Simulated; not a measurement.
### SnS2 (P6_3mc): spin-orbit coupling beyond the local functionals

It takes space group P6_3mc (No. 186, hexagonal). The conventional cell has a = 3.633 Å, b = 3.633 Å, c = 11.430 Å, α = 90.00°, β = 90.00°, γ = 120.00°. Sn has 6 S at 2.56 Å nearest. S has 3 Sn at 2.56 Å nearest. Nearest to S lie 3 Sn at 2.56 Å. Farther neighbours and most contacts between anions are not listed.

```
Sn S
1.0
     3.63295    0.00000    0.00000
    -1.81648    3.14623    0.00000
     0.00000    0.00000   11.43014
Sn S
2 4
Direct
  0.33333 0.66667 0.62510
  0.66667 0.33333 0.12510
  0.66667 0.33333 0.75324
  0.33333 0.66667 0.25324
  0.00000 0.00000 0.99666
  0.00000 0.00000 0.49666
```

- method: DFT, HSE06 with spin-orbit coupling, plane waves, PAW (and 1 further level or step)
- program: unnamed code
- settings of one run: cutoff 420 eV, 6×6×2 k-mesh, smearing width 0.02 eV, default PAW
- cost: 2 runs, 1.9 min in all on 1 × NVIDIA H100 80GB HBM3 (shared by 6 runs) with 3 threads of AMD EPYC 7R13 (Zen 3), shared host (the runs of this entry)
- notes: The structure was relaxed with LDA. This is not the form that SnS2 usually takes at ambient conditions.
- HSE06: 1.89 eV
- HSE06+SOC: 1.88 eV

Spin-orbit coupling changes the gap by −0.004 eV and the least direct gap by −0.002 eV.

[Paths, hosts, dates, memory and timing lines, banners, echoed tables and standing remarks are left out of the program output.]

[Logs are printed without paths, hosts, clocks, repeated set-up lines and the standing remarks that a program may print on its own settings, such as how far it seeks lower states.]

[Runs of the session that timed out or met a known fault of the program may be left out.]

[Cells called generated may have been cut or substituted from an entry of the Crystallography Open Database or the Materials Project.]

[Hosts, paths, dates, database ids (printed as entryN), source tags and the programs' standing remarks are cut or masked in the printed files.]
